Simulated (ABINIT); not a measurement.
# SiC (Moissanite): a self-consistent loop beyond G0W0, cycle by cycle, part 3 of 4

How far does self-consistency move the gap of SiC (Moissanite)?

ABINIT 10.8.3; PBE and many-body steps on it, plane waves. Known limits of the many-body steps: not at the basis limit; coarse k mesh.

So far. Step 11 (Self-consistent COHSEX, cycle 3): Against the cycle before, the gap moves by +0.035 eV.

### 14. Self-consistent COHSEX, cycle 4

This step: self-consistent COHSEX on PBE, plane waves, norm-conserving pseudopotentials.

File run.abi:

```
acell 3*1.0 Angstrom
rprim 
  3.075999999976 0.000000000005 0.000000000000
  -1.537999999993 2.663894142018 0.000000000000
  0.000000000000 0.000000000000 5.048000000000
ntypat 2
znucl 14 6
natom 4
typat 1 1 2 2
xred 
  0.333333333333 0.666666666667 0.000000000000
  0.666666666667 0.333333333333 0.500000000000
  0.333333333333 0.666666666667 0.385000000000
  0.666666666667 0.333333333333 0.885000000000
pp_dirpath "pseudos"
pseudos "Si.upf, C.upf"
ecut 37
ngkpt 3 3 4
nshiftk 1
shiftk 0 0 0
kptopt 1
chksymbreak 0
istwfk *1
occopt 1
irdwfk 1
optdriver 4
nband 75
gwcalctyp 27
ecutsigx 37
symsigma 0
nkptgw 9
kptgw 
  0.0000000000 0.0000000000 0.0000000000
  0.3333333333 0.0000000000 0.0000000000
  0.3333333333 0.3333333333 0.0000000000
  0.0000000000 0.0000000000 0.2500000000
  0.3333333333 0.0000000000 0.2500000000
  0.3333333333 0.3333333333 0.2500000000
  0.0000000000 0.0000000000 0.5000000000
  0.3333333333 0.0000000000 0.5000000000
  0.3333333333 0.3333333333 0.5000000000
bdgw 
  1 22
  1 22
  1 22
  1 22
  1 22
  1 22
  1 22
  1 22
  1 22
ecuteps 5
irdscr 1
irdqps 1
rhoqpmix 0.3
indata_prefix "in"
outdata_prefix "out"
tmpdata_prefix "tmp"
```

Command:

```bash
> OMP_NUM_THREADS=1 mpirun -n 4 abinit run.abi > log
```

The log of the run:

```text
.Version 10.8.3 of ABINIT. v10.8.2 released Aug 2026.

 Symmetries : space group P6_3 m c (#186); Bravais hP (primitive hexag.)
[... echo of the input left out ...]
== DATASET  1 ==================================================================
-   mpi_nproc: 4, omp_nthreads: 1 (-1 if OMP is not activated)

--- !DatasetInfo
iteration_state: {dtset: 1, }
dimensions: {natom: 4, nkpt: 9, mband: 75, nsppol: 1, nspinor: 1, nspden: 1, mpw: 3018, }
cutoff_energies: {ecut:  37.0, pawecutdg:  -1.0, }
[...]
.  kptgw no:  3; Maximum DeltaE = (   0.031   0.000) for band index: 13
[...]
.  kptgw no:  8; Maximum DeltaE = (   0.029   0.000) for band index: 15
.  kptgw no:  9; Maximum DeltaE = (   0.026   0.000) for band index: 13

== END DATASET(S) ==============================================================
================================================================================

 -outvars: echo values of variables after computation  --------
           etotal      0.0000000000E+00
            nband          75
             nkpt           9
          spgroup         186
 [... the other variables as echoed above ...]

 Calculation completed.
```

Run time: 22 s. Hardware: 4 MPI ranks of Arm Neoverse V1, shared host; peak memory 1 GiB; 89 s of CPU time.

Numbers from this step:

* quasiparticle gap on the mesh: 3.908 eV
* gap of the density functional on the mesh: 2.329 eV
* k of the valence top: 0, 0, 0
* k of the conduction bottom: 0.3333, 0.3333, 0
* least direct quasiparticle gap on the computed points: 6.438 eV

Against the cycle before, the gap moves by −0.035 eV.

### 15. Screening, 3×3×4 mesh, 75 bands, screening to 136.1 eV

This step: RPA screening on PBE, plane waves, norm-conserving pseudopotentials.

File run.abi:

```
acell 3*1.0 Angstrom
rprim 
  3.075999999976 0.000000000005 0.000000000000
  -1.537999999993 2.663894142018 0.000000000000
  0.000000000000 0.000000000000 5.048000000000
ntypat 2
znucl 14 6
natom 4
typat 1 1 2 2
xred 
  0.333333333333 0.666666666667 0.000000000000
  0.666666666667 0.333333333333 0.500000000000
  0.333333333333 0.666666666667 0.385000000000
  0.666666666667 0.333333333333 0.885000000000
pp_dirpath "pseudos"
pseudos "Si.upf, C.upf"
ecut 37
ngkpt 3 3 4
nshiftk 1
shiftk 0 0 0
kptopt 1
chksymbreak 0
istwfk *1
occopt 1
irdwfk 1
optdriver 3
nband 75
ecuteps 5
inclvkb 2
awtr 1
symchi 1
gwcalctyp 27
nfreqre 1
nfreqim 0
mbpt_sciss 2.098 eV
nqptdm 1
qptdm 
  0 0 0
indata_prefix "in"
outdata_prefix "out"
tmpdata_prefix "tmp"
```

The log of the run:

```text
.Version 10.8.3 of ABINIT. v10.8.2 released Aug 2026.

 Symmetries : space group P6_3 m c (#186); Bravais hP (primitive hexag.)
[... echo of the input left out ...]
== DATASET  1 ==================================================================
-   mpi_nproc: 4, omp_nthreads: 1 (-1 if OMP is not activated)

--- !DatasetInfo
iteration_state: {dtset: 1, }
dimensions: {natom: 4, nkpt: 9, mband: 75, nsppol: 1, nspinor: 1, nspden: 1, mpw: 3018, }
cutoff_energies: {ecut:  37.0, pawecutdg:  -1.0, }
[...]
[... chi0 elements left out ...]
 For q-point:  0.000010 0.000020 0.000030
  dielectric constant =   7.1828
  dielectric constant without local fields =   7.7346

  Average fulfillment of the sum rule on Im[epsilon] for q-point    1 :     84.13  [%]
[... wings left out ...]
== END DATASET(S) ==============================================================
================================================================================

 -outvars: echo values of variables after computation  --------
           etotal      0.0000000000E+00
            nband          75
             nkpt           9
          spgroup         186
 [... the other variables as echoed above ...]

 Calculation completed.
```

It took 4.2 s on 4 MPI ranks; peak memory 0.46 GiB; 16 s of CPU time.

This step gave:

| Quantity | Value |
| --- | --- |
| ε∞ with local fields, on this mesh, along the program's q direction | 7.183 |
| the same without local fields | 7.735 |
| plasma frequency | 23.09 eV |
| plane waves in the screening matrix | 135 |

This screening uses the functional's bands under a rigid shift, the mean opening of the cycle before.

### 16. Screening, 3×3×4 mesh, 75 bands, screening to 136.1 eV

This step: RPA screening on PBE from quasiparticle energies and orbitals, plane waves, norm-conserving pseudopotentials.

Changes to run.abi since step 15:

```diff
@@ -34,6 +34,13 @@
 nfreqim 0
-mbpt_sciss 2.098 eV
-nqptdm 1
+irdqps 1
+nqptdm 8
 qptdm 
-  0 0 0
+  0.3333333333 0.0000000000 0.0000000000
+  0.3333333333 0.3333333333 0.0000000000
+  0.0000000000 0.0000000000 0.2500000000
+  0.3333333333 0.0000000000 0.2500000000
+  0.3333333333 0.3333333333 0.2500000000
+  0.0000000000 0.0000000000 0.5000000000
+  0.3333333333 0.0000000000 0.5000000000
+  0.3333333333 0.3333333333 0.5000000000
 indata_prefix "in"
```

File mrgscr.stdin:

```
2
merged
q0_SCR
out_SCR
1
```

Command:

```bash
> OMP_NUM_THREADS=1 mpirun -n 4 abinit run.abi > log; mrgscr < mrgscr.stdin
```

The log of the run:

```text
.Version 10.8.3 of ABINIT. v10.8.2 released Aug 2026.

 Symmetries : space group P6_3 m c (#186); Bravais hP (primitive hexag.)
[... echo of the input left out ...]
== DATASET  1 ==================================================================
-   mpi_nproc: 4, omp_nthreads: 1 (-1 if OMP is not activated)

--- !DatasetInfo
iteration_state: {dtset: 1, }
dimensions: {natom: 4, nkpt: 9, mband: 75, nsppol: 1, nspinor: 1, nspden: 1, mpw: 3018, }
cutoff_energies: {ecut:  37.0, pawecutdg:  -1.0, }
[...]
q-point number  1        q = ( 0.333333, 0.000000, 0.000000) [r.l.u.]
--------------------------------------------------------------------------------
[... chi0 elements left out ...]
  Average fulfillment of the sum rule on Im[epsilon] for q-point    2 :     94.18  [%]

--------------------------------------------------------------------------------
  q-point number  2        q = ( 0.333333, 0.333333, 0.000000) [r.l.u.]
--------------------------------------------------------------------------------
[... chi0 elements left out ...]
  Average fulfillment of the sum rule on Im[epsilon] for q-point    3 :     90.48  [%]

 [... 6 further q-points ...]
```

The job ended after 6.5 s (4 MPI ranks; peak memory 0.48 GiB; 26 s of CPU time).

Numbers from this step:

- plasma frequency: 23.09 eV
- plane waves in the screening matrix: 135

This screening reads the quasiparticle levels of the cycle before.

### 17. Self-consistent COHSEX, cycle 5

This step: self-consistent COHSEX on PBE, plane waves, norm-conserving pseudopotentials.

Changes to run.abi since step 16:

```diff
@@ -25,14 +25,10 @@
 irdwfk 1
-optdriver 3
+optdriver 4
 nband 75
-ecuteps 5
-inclvkb 2
-awtr 1
-symchi 1
 gwcalctyp 27
-nfreqre 1
-nfreqim 0
-irdqps 1
-nqptdm 8
-qptdm 
+ecutsigx 37
+symsigma 0
+nkptgw 9
+kptgw 
+  0.0000000000 0.0000000000 0.0000000000
   0.3333333333 0.0000000000 0.0000000000
@@ -45,2 +41,16 @@
   0.3333333333 0.3333333333 0.5000000000
+bdgw 
+  1 22
+  1 22
+  1 22
+  1 22
+  1 22
+  1 22
+  1 22
+  1 22
+  1 22
+ecuteps 5
+irdscr 1
+irdqps 1
+rhoqpmix 0.3
 indata_prefix "in"
```

Command:

```bash
> OMP_NUM_THREADS=1 mpirun -n 4 abinit run.abi > log
```

The log of the run:

```text
.Version 10.8.3 of ABINIT. v10.8.2 released Aug 2026.

 Symmetries : space group P6_3 m c (#186); Bravais hP (primitive hexag.)
[... echo of the input left out ...]
== DATASET  1 ==================================================================
-   mpi_nproc: 4, omp_nthreads: 1 (-1 if OMP is not activated)

--- !DatasetInfo
iteration_state: {dtset: 1, }
dimensions: {natom: 4, nkpt: 9, mband: 75, nsppol: 1, nspinor: 1, nspden: 1, mpw: 3018, }
cutoff_energies: {ecut:  37.0, pawecutdg:  -1.0, }
[...]
.  kptgw no:  3; Maximum DeltaE = (   0.017  -0.000) for band index:  2
[...]
.  kptgw no:  8; Maximum DeltaE = (   0.015  -0.000) for band index:  7
.  kptgw no:  9; Maximum DeltaE = (   0.019  -0.000) for band index:  1

== END DATASET(S) ==============================================================
================================================================================

 -outvars: echo values of variables after computation  --------
           etotal      0.0000000000E+00
            nband          75
             nkpt           9
          spgroup         186
 [... the other variables as echoed above ...]

 Calculation completed.
```

It took 22 s on 4 MPI ranks; peak memory 1 GiB.

This step gave:

```
quasiparticle gap on the mesh                         : 3.871 eV
gap of the density functional on the mesh             : 2.329 eV
k of the valence top                                  : 0, 0, 0
k of the conduction bottom                            : 0.3333, 0.3333, 0
least direct quasiparticle gap on the computed points : 6.411 eV
```

Against the cycle before, the gap moves by −0.037 eV.

### 18. Screening, 3×3×4 mesh, 75 bands, screening to 136.1 eV

This step: RPA screening on PBE, plane waves, norm-conserving pseudopotentials.

File run.abi:

```
acell 3*1.0 Angstrom
rprim 
  3.075999999976 0.000000000005 0.000000000000
  -1.537999999993 2.663894142018 0.000000000000
  0.000000000000 0.000000000000 5.048000000000
ntypat 2
znucl 14 6
natom 4
typat 1 1 2 2
xred 
  0.333333333333 0.666666666667 0.000000000000
  0.666666666667 0.333333333333 0.500000000000
  0.333333333333 0.666666666667 0.385000000000
  0.666666666667 0.333333333333 0.885000000000
pp_dirpath "pseudos"
pseudos "Si.upf, C.upf"
ecut 37
ngkpt 3 3 4
nshiftk 1
shiftk 0 0 0
kptopt 1
chksymbreak 0
istwfk *1
occopt 1
irdwfk 1
optdriver 3
nband 75
ecuteps 5
inclvkb 2
awtr 1
symchi 1
gwcalctyp 27
nfreqre 1
nfreqim 0
mbpt_sciss 2.073 eV
nqptdm 1
qptdm 
  0 0 0
indata_prefix "in"
outdata_prefix "out"
tmpdata_prefix "tmp"
```

The log of the run:

```text
.Version 10.8.3 of ABINIT. v10.8.2 released Aug 2026.

 Symmetries : space group P6_3 m c (#186); Bravais hP (primitive hexag.)
[... echo of the input left out ...]
== DATASET  1 ==================================================================
-   mpi_nproc: 4, omp_nthreads: 1 (-1 if OMP is not activated)

--- !DatasetInfo
iteration_state: {dtset: 1, }
dimensions: {natom: 4, nkpt: 9, mband: 75, nsppol: 1, nspinor: 1, nspden: 1, mpw: 3018, }
cutoff_energies: {ecut:  37.0, pawecutdg:  -1.0, }
[...]
[... chi0 elements left out ...]
 For q-point:  0.000010 0.000020 0.000030
  dielectric constant =   7.1989
  dielectric constant without local fields =   7.7531

  Average fulfillment of the sum rule on Im[epsilon] for q-point    1 :     84.05  [%]
[... wings left out ...]
== END DATASET(S) ==============================================================
================================================================================

 -outvars: echo values of variables after computation  --------
           etotal      0.0000000000E+00
            nband          75
             nkpt           9
          spgroup         186
 [... the other variables as echoed above ...]

 Calculation completed.
```

Elapsed: 4.2 s, on 4 MPI ranks; peak memory 0.46 GiB; 16 s of CPU time.

This step gave:

```yaml
eps_infinity_with_local_fields_on_this_mesh_along_the_program_s_q_direction: 7.199
the_same_without_local_fields: 7.753
plasma_frequency: 23.09 eV
plane_waves_in_the_screening_matrix: 135
```

This screening uses the functional's bands under a rigid shift, the mean opening of the cycle before.

### 19. Screening, 3×3×4 mesh, 75 bands, screening to 136.1 eV

This step: RPA screening on PBE from quasiparticle energies and orbitals, plane waves, norm-conserving pseudopotentials.

Changes to run.abi since step 18:

```diff
@@ -34,6 +34,13 @@
 nfreqim 0
-mbpt_sciss 2.073 eV
-nqptdm 1
+irdqps 1
+nqptdm 8
 qptdm 
-  0 0 0
+  0.3333333333 0.0000000000 0.0000000000
+  0.3333333333 0.3333333333 0.0000000000
+  0.0000000000 0.0000000000 0.2500000000
+  0.3333333333 0.0000000000 0.2500000000
+  0.3333333333 0.3333333333 0.2500000000
+  0.0000000000 0.0000000000 0.5000000000
+  0.3333333333 0.0000000000 0.5000000000
+  0.3333333333 0.3333333333 0.5000000000
 indata_prefix "in"
```

mrgscr.stdin is that of step 16.

Command:

```bash
> OMP_NUM_THREADS=1 mpirun -n 4 abinit run.abi > log; mrgscr < mrgscr.stdin
```

The log of the run:

```text
.Version 10.8.3 of ABINIT. v10.8.2 released Aug 2026.

 Symmetries : space group P6_3 m c (#186); Bravais hP (primitive hexag.)
[... echo of the input left out ...]
== DATASET  1 ==================================================================
-   mpi_nproc: 4, omp_nthreads: 1 (-1 if OMP is not activated)

--- !DatasetInfo
iteration_state: {dtset: 1, }
dimensions: {natom: 4, nkpt: 9, mband: 75, nsppol: 1, nspinor: 1, nspden: 1, mpw: 3018, }
cutoff_energies: {ecut:  37.0, pawecutdg:  -1.0, }
[...]
q-point number  1        q = ( 0.333333, 0.000000, 0.000000) [r.l.u.]
--------------------------------------------------------------------------------
[... chi0 elements left out ...]
  Average fulfillment of the sum rule on Im[epsilon] for q-point    2 :     94.15  [%]

--------------------------------------------------------------------------------
  q-point number  2        q = ( 0.333333, 0.333333, 0.000000) [r.l.u.]
--------------------------------------------------------------------------------
[... chi0 elements left out ...]
  Average fulfillment of the sum rule on Im[epsilon] for q-point    3 :     90.46  [%]

 [... 6 further q-points ...]
```

The job ended after 6.5 s (4 MPI ranks; peak memory 0.48 GiB; 26 s of CPU time).

Numbers from this step:

- plasma frequency: 23.09 eV
- plane waves in the screening matrix: 135

This screening reads the quasiparticle levels of the cycle before.

### 20. Self-consistent COHSEX, cycle 6

This step: self-consistent COHSEX on PBE, plane waves, norm-conserving pseudopotentials.

Changes to run.abi since step 19:

```diff
@@ -25,14 +25,10 @@
 irdwfk 1
-optdriver 3
+optdriver 4
 nband 75
-ecuteps 5
-inclvkb 2
-awtr 1
-symchi 1
 gwcalctyp 27
-nfreqre 1
-nfreqim 0
-irdqps 1
-nqptdm 8
-qptdm 
+ecutsigx 37
+symsigma 0
+nkptgw 9
+kptgw 
+  0.0000000000 0.0000000000 0.0000000000
   0.3333333333 0.0000000000 0.0000000000
@@ -45,2 +41,16 @@
   0.3333333333 0.3333333333 0.5000000000
+bdgw 
+  1 22
+  1 22
+  1 22
+  1 22
+  1 22
+  1 22
+  1 22
+  1 22
+  1 22
+ecuteps 5
+irdscr 1
+irdqps 1
+rhoqpmix 0.3
 indata_prefix "in"
```

Command:

```bash
> OMP_NUM_THREADS=1 mpirun -n 4 abinit run.abi > log
```

The log of the run:

```text
.Version 10.8.3 of ABINIT. v10.8.2 released Aug 2026.

 Symmetries : space group P6_3 m c (#186); Bravais hP (primitive hexag.)
[... echo of the input left out ...]
== DATASET  1 ==================================================================
-   mpi_nproc: 4, omp_nthreads: 1 (-1 if OMP is not activated)

--- !DatasetInfo
iteration_state: {dtset: 1, }
dimensions: {natom: 4, nkpt: 9, mband: 75, nsppol: 1, nspinor: 1, nspden: 1, mpw: 3018, }
cutoff_energies: {ecut:  37.0, pawecutdg:  -1.0, }
[...]
.  kptgw no:  3; Maximum DeltaE = (  -0.012   0.000) for band index:  9
[...]
.  kptgw no:  8; Maximum DeltaE = (  -0.008   0.000) for band index: 10
.  kptgw no:  9; Maximum DeltaE = (   0.010  -0.000) for band index:  2

== END DATASET(S) ==============================================================
================================================================================

 -outvars: echo values of variables after computation  --------
           etotal      0.0000000000E+00
            nband          75
             nkpt           9
          spgroup         186
 [... the other variables as echoed above ...]

 Calculation completed.
```

Elapsed: 22 s, on 4 MPI ranks; peak memory 1 GiB.

This step gave:

| Property | Result |
| --- | --- |
| quasiparticle gap on the mesh | 3.850 eV |
| gap of the density functional on the mesh | 2.329 eV |
| k of the valence top | 0, 0, 0 |
| k of the conduction bottom | 0.3333, 0.3333, 0 |
| least direct quasiparticle gap on the computed points | 6.395 eV |

Against the cycle before, the gap moves by −0.021 eV.

### 21. Screening, 3×3×4 mesh, 75 bands, screening to 136.1 eV

This step: RPA screening on PBE, plane waves, norm-conserving pseudopotentials.

File run.abi:

```
acell 3*1.0 Angstrom
rprim 
  3.075999999976 0.000000000005 0.000000000000
  -1.537999999993 2.663894142018 0.000000000000
  0.000000000000 0.000000000000 5.048000000000
ntypat 2
znucl 14 6
natom 4
typat 1 1 2 2
xred 
  0.333333333333 0.666666666667 0.000000000000
  0.666666666667 0.333333333333 0.500000000000
  0.333333333333 0.666666666667 0.385000000000
  0.666666666667 0.333333333333 0.885000000000
pp_dirpath "pseudos"
pseudos "Si.upf, C.upf"
ecut 37
ngkpt 3 3 4
nshiftk 1
shiftk 0 0 0
kptopt 1
chksymbreak 0
istwfk *1
occopt 1
irdwfk 1
optdriver 3
nband 75
ecuteps 5
inclvkb 2
awtr 1
symchi 1
gwcalctyp 27
nfreqre 1
nfreqim 0
mbpt_sciss 2.058 eV
nqptdm 1
qptdm 
  0 0 0
indata_prefix "in"
outdata_prefix "out"
tmpdata_prefix "tmp"
```

The log of the run:

```text
.Version 10.8.3 of ABINIT. v10.8.2 released Aug 2026.

 Symmetries : space group P6_3 m c (#186); Bravais hP (primitive hexag.)
[... echo of the input left out ...]
== DATASET  1 ==================================================================
-   mpi_nproc: 4, omp_nthreads: 1 (-1 if OMP is not activated)

--- !DatasetInfo
iteration_state: {dtset: 1, }
dimensions: {natom: 4, nkpt: 9, mband: 75, nsppol: 1, nspinor: 1, nspden: 1, mpw: 3018, }
cutoff_energies: {ecut:  37.0, pawecutdg:  -1.0, }
[...]
[... chi0 elements left out ...]
 For q-point:  0.000010 0.000020 0.000030
  dielectric constant =   7.2087
  dielectric constant without local fields =   7.7643

  Average fulfillment of the sum rule on Im[epsilon] for q-point    1 :     84.00  [%]
[... wings left out ...]
== END DATASET(S) ==============================================================
================================================================================

 -outvars: echo values of variables after computation  --------
           etotal      0.0000000000E+00
            nband          75
             nkpt           9
          spgroup         186
 [... the other variables as echoed above ...]

 Calculation completed.
```

Elapsed: 4.2 s, on 4 MPI ranks; peak memory 0.46 GiB; 16 s of CPU time.

Numbers from this step:

- ε∞ with local fields, on this mesh, along the program's q direction: 7.209
- the same without local fields: 7.764
- plasma frequency: 23.09 eV
- plane waves in the screening matrix: 135

This screening uses the functional's bands under a rigid shift, the mean opening of the cycle before.

[end of part 3 of 4]

[Paths, hosts, dates, memory and timing lines, banners, echoed tables and standing remarks are left out of the program output.]

[Logs are printed without paths, hosts, clocks, repeated set-up lines and the standing remarks that a program may print on its own settings, such as how far it seeks lower states.]

[Runs of the session that timed out or met a known fault of the program may be left out.]

[Hosts, paths, dates, database ids (printed as entryN), source tags and the programs' standing remarks are cut or masked in the printed files.]

[G0W0 gaps are taken among the corrected bands and points alone; a level outside them can change the order at an edge.]

[Where the unnamed code stands beside ABINIT at settings called matched, ABINIT's density can come from a denser mesh and the files from another edition; pairs whose starting gaps differed by over 0.03 eV were left out, so agreement reads better than it is.]
